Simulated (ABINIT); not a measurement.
Two runs on LiF (Griceite).

```xyz
2
Lattice="0.0000 2.0140 2.0140 2.0140 0.0000 2.0140 2.0140 2.0140 0.0000" Properties=species:S:1:pos:R:3 pbc="T T T"
Li    0.0000    0.0000    0.0000
F     2.0140    2.0140    2.0140
```

The cell and positions come from the Crystallography Open Database and are kept as given unless a step says otherwise.

The first (ABINIT, G0W0 on LDA, norm-conserving files, 6×6×6 mesh, 24 bands, screening to 130.6 eV, Godby-Needs plasmon pole) moved the gap on the mesh from 8.86 eV to 13.53 eV.

Question: What gap does the second give (ABINIT, evGW on LDA, norm-conserving files, 6×6×6 mesh, 24 bands, screening to 130.6 eV, Godby-Needs plasmon pole, carried to self-consistency)?

15.45 eV, that is +1.92 eV from the first. Updating W too weakens the screening and widens the gap further.

In the updated screening the q = 0 part is built from Kohn-Sham bands under a rigid shift, the other q from the quasiparticle levels.

Wall times in the study that this comes from, which may hold more runs than are used here (ABINIT, LDA, LiF, 2 atoms, cutoff 36 Ha), all on 4 MPI ranks of Arm Neoverse V2, shared host:

| run | k-mesh | bands | screening cutoff | frequencies | runs | wall time |
| --- | --- | --- | --- | --- | --- | --- |
| SCF | 8×8×8 | – | – | – | 1 | 3.3 s |
| states at fixed density | 6×6×6 | 28 | – | – | 1 | 2.9 s |
| screening | 6×6×6 | 24 | 4.8 Ha | plasmon pole | 1 | 3.7 s |
| G0W0 self-energy | 6×6×6 | 24 | 4.8 Ha | plasmon pole | 1 | 1.7 s |
| screening, one cycle | 6×6×6 | 24 | 4.8 Ha | plasmon pole | 7 | 1.6 to 3.6 s each |
| evGW self-energy, one cycle | 6×6×6 | 24 | 4.8 Ha | plasmon pole | 4 | 23 s each |

Each time is that of one step. Some steps read the files of earlier runs, which need not all be listed here.

[Paths, hosts, dates, memory and timing lines, banners, echoed tables and standing remarks are left out of the program output.]

[Logs are printed without paths, hosts, clocks, repeated set-up lines and the standing remarks that a program may print on its own settings, such as how far it seeks lower states.]

[Runs of the session that timed out or met a known fault of the program may be left out.]

[Hosts, paths, dates, database ids (printed as entryN), source tags and the programs' standing remarks are cut or masked in the printed files.]

[G0W0 gaps are taken among the corrected bands and points alone; a level outside them can change the order at an edge.]

[Where the unnamed code stands beside ABINIT at settings called matched, ABINIT's density can come from a denser mesh and the files from another edition; pairs whose starting gaps differed by over 0.03 eV were left out, so agreement reads better than it is.]
